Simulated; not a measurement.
# Li2HN: complex band structure, part 2 of 2

Aim: the decay constants that govern tunnelling through Li2HN.

PBE DFT, plane waves, PAW files (the session's first sound run).

So far, gap on the k-mesh (eV): step 2 (the bulk crystal and its band edges) 2.87; step 5 (complex bands, plane (010), k-mesh 8×8×8) 2.80.

### 6. Decay over the two-dimensional zone

Level of this step: PBE DFT, plane waves, PAW files; complex bands by layer matching along the plane's normal.

The listed points could miss the slowest state, so one energy near mid-gap is solved on a mesh of 16×16.

Contents of input.yaml:

```yaml
crystal:
  lattice:
    - [3.455142, 0.0, 0.0]
    - [0.0, 3.54639, 0.0]
    - [1.727571, 1.773195, 2.707375]
  atoms:
    - { symbol: Li, position: [0.194087, 0.716125, 0.56775] }
    - { symbol: Li, position: [0.761837, 0.283875, 0.43225] }
    - { symbol: H, position: [0.762511, 0.0, 0.0] }
    - { symbol: "N", position: [0.061565, 0.0, 0.0] }
kpoints:
  mp_grid: { grid: [8, 8, 8] }
scf:
  occupations: { method: fixed }
hamiltonian:
  xc: pbe
output:
  eigenvalues: true
  transmission: { leads: [[0, 0]], kmesh: [16, 16], e_range: [1.4, 1.41], de: 0.05 }
```

Launch:

```sh
dft run input.yaml --threads 2 --pin off --max-ram 4096MiB --backend cpu --events-out ev --progress --plain --runs-dir out
```

Numbers of over 12 decimals in the logs are rounded to 6 here.

Log:

```text
[...]
Crystal: 4 atoms, lattice volume = 33.174 Å³
Basis set: ecut = 420 eV, 637 PW (Γ)
Bands: 10, of which v1, the nominal top of the filled ones, is band 6 counted from 1 (5 counted from 0)
Symmetry: 4 space group operations
[...]
k-points: 95 of 512 (time reversal used)
[...]
SCF iter   1: F=—  HF=-810.982939 eV  |F-HF|=—  |Δ(HF+E_count)|=         —  Δρ=3.64e-3  dr2=2.84e-3  ethr=1.77e-3  ⟨swp⟩=3.8  Hψ=4895  notcnv=0  defer=169
[...]
SCF iter   6: F=-810.982377 eV  HF=-810.982377 eV  |F-HF|=1.06e-9  |Δ(HF+E_count)|=   9.71e-8  Δρ=2.55e-6  dr2=1.08e-9  ethr=5.37e-10  ⟨swp⟩=2.0  Hψ=3861  notcnv=0
SCF 1 converged in 6 iterations: F = -810.982377 eV  dr2 = 1.08e-9
[...]
transmission: 48 of 324 steps passed
transmission: 80 of 324 steps passed
[...]
transmission: 324 of 324 steps passed
SCF converged after 6 iterations
Free energy (F): -810.982377 eV
[...]
Internal energy: -810.982377 eV  (E = F + TS)
E sigma→0 (E₀):  -810.982377 eV
Fermi energy:    2.868046 eV
[...]
--- Band table (eV; the first three rows and the last of 95) ---
[...]
--- Transmission ---
  basis      : 105 plane waves across, 4 finite elements along
  points     : 81, standing for a mesh of 16 x 16
  energies   : 1 from 1.400000 to 1.400000 eV about the Fermi level; the leads are filled to 1.402017 eV, and channels, transmission and decay are at 1.400000 eV
  crystal 0  : Li2H1N1, at the sites [0, 0], period 2.7074 Å: whole cells are its period
[...]
channels       : 0.000000e0 a spin
    conductance    : none, crystal 0 has no channel at the energies, or these end too early or step too widely for 300 K: set another output.transmission.e_range or a lower de, or, where they end at an eighth of basis.ecutwfc, a higher one
    slowest decay  : 0.2952 /Å at (0.0000, 0.0000)
```

Elapsed: 13 s, on 2 threads of Intel Xeon Platinum 8488C (Sapphire Rapids), shared host; peak memory 0.4 GiB.

Numbers from this step:

```
least decay constant on the mesh : 0.2952 Å⁻¹
```

Slowest decay constant (1/Å; 0 where a channel is open) over k1 and k2. At 1.4000 eV from the Fermi level.

Ten even steps from '0' (0.295) to '9' (0.840):
```
1124886555688421
2123775545577321
3223665444566322
5434654434456434
9655644333446556
9986543323345689
9998421000124899
8888421000124888
9998421000124899
9986543323345689
9655644333446556
5434654434456434
3223665444566322
2123775545577321
1124886555688421
1124996555699421
```
Columns: k1 (b1) from -0.5 to 0.438; rows upwards: k2 (b2) from -0.5 to 0.438.

The least value on the mesh is 0.295 Å⁻¹ at +1.40 eV. At that energy the listed points give about 0.295 Å⁻¹ by interpolation, so the mesh holds no clearly slower state.

### 7. Band edges under strain

This step: PBE DFT, plane waves, PAW files.

The edges again under strain -0.01, with the ions at fixed fractions.

Contents of input.yaml:

```yaml
crystal:
  lattice:
    - [3.5109261, 0.0, 0.0]
    - [0.0, 5.3606025, 0.0]
    - [1.75546305, 2.68030125, 1.71029529]
  atoms:
    - { symbol: Li, position: [0.477962, 0.194087, 0.044076] }
    - { symbol: Li, position: [0.477962, 0.761837, 0.044076] }
    - { symbol: H, position: [0.762511, 0.762511, 0.474978] }
    - { symbol: "N", position: [0.061565, 0.061565, 0.87687] }
kpoints:
  mp_grid: { grid: [13, 13, 13] }
  band_path: { path: [VBM, CBM], npoints: 30 }
scf:
  occupations: { method: fixed }
hamiltonian:
  xc: pbe
output:
  eigenvalues: true
```

Log:

```text
Error: lattice basis is severely non-reduced: shortest translation is 3.4206 Å, but the {-1,0,1}³ search on the as-given basis sees 3.5109 Å — symmetry detection works on the as-given basis, and so does FFT-grid sizing under basis.fft_grid_basis: typed, and both would misbehave. In the place of this lattice type its Niggli-reduced vectors on the same Cartesian axes, the atoms on those, and anew each key that counts a [...]
```

It took 0.02 s on 2 threads; peak memory 0.04 GiB.

The program refused the input before any cycle.

The program's message: “Error: lattice basis is severely non-reduced: shortest translation is 3.4206 Å, but the {-1,0,1}³ search on the as-given basis sees 3.5109 Å — symmetry detection works on the as-given basis, and so do …”

### 8. Band edges under strain

The edges again under strain +0.01, with the ions at fixed fractions.

Changes to input.yaml since step 7:

```diff
@@ -2,5 +2,5 @@
   lattice:
-    - [3.5109261, 0.0, 0.0]
-    - [0.0, 5.3606025, 0.0]
-    - [1.75546305, 2.68030125, 1.71029529]
+    - [3.5818539, 0.0, 0.0]
+    - [0.0, 5.4688975, 0.0]
+    - [1.79092695, 2.73444875, 1.74484671]
   atoms:
```

Log:

```text
Error: lattice basis is severely non-reduced: shortest translation is 3.4897 Å, but the {-1,0,1}³ search on the as-given basis sees 3.5819 Å — symmetry detection works on the as-given basis, and so does FFT-grid sizing under basis.fft_grid_basis: typed, and both would misbehave. In the place of this lattice type its Niggli-reduced vectors on the same Cartesian axes, the atoms on those, and anew each key that counts a [...]
```

Wall time 0.06 s (2 threads); peak memory 0.05 GiB.

The program refused the input before any cycle.

The program's message: “Error: lattice basis is severely non-reduced: shortest translation is 3.4897 Å, but the {-1,0,1}³ search on the as-given basis sees 3.5819 Å — symmetry detection works on the as-given basis, and so do …”

### 9. Summary of results

| Property | Result |
| --- | --- |
| band gap | 2.80 eV |
| least decay constant at mid-gap, normal to (010) | 0.295 Å⁻¹ |
| least decay constant on a mesh, normal to (010) | 0.295 Å⁻¹ |

What this shows: With PBE, the slowest decay at the wavevectors tried is κ = 0.295 Å⁻¹, normal to (010). Through such a film the transmission near mid-gap falls as exp(−2κd), a factor of ten every 3.9 Å. A free electron under a barrier of half the gap would need a mass of 0.24 mₑ to decay at this rate. A semilocal functional narrows gaps, so real decay constants are likely larger.

[Logs are printed without paths, hosts, clocks, repeated set-up lines and the standing remarks that a program may print on its own settings, such as how far it seeks lower states.]

[Hosts, paths, dates, database ids (printed as entryN), source tags and the programs' standing remarks are cut or masked in the printed files.]
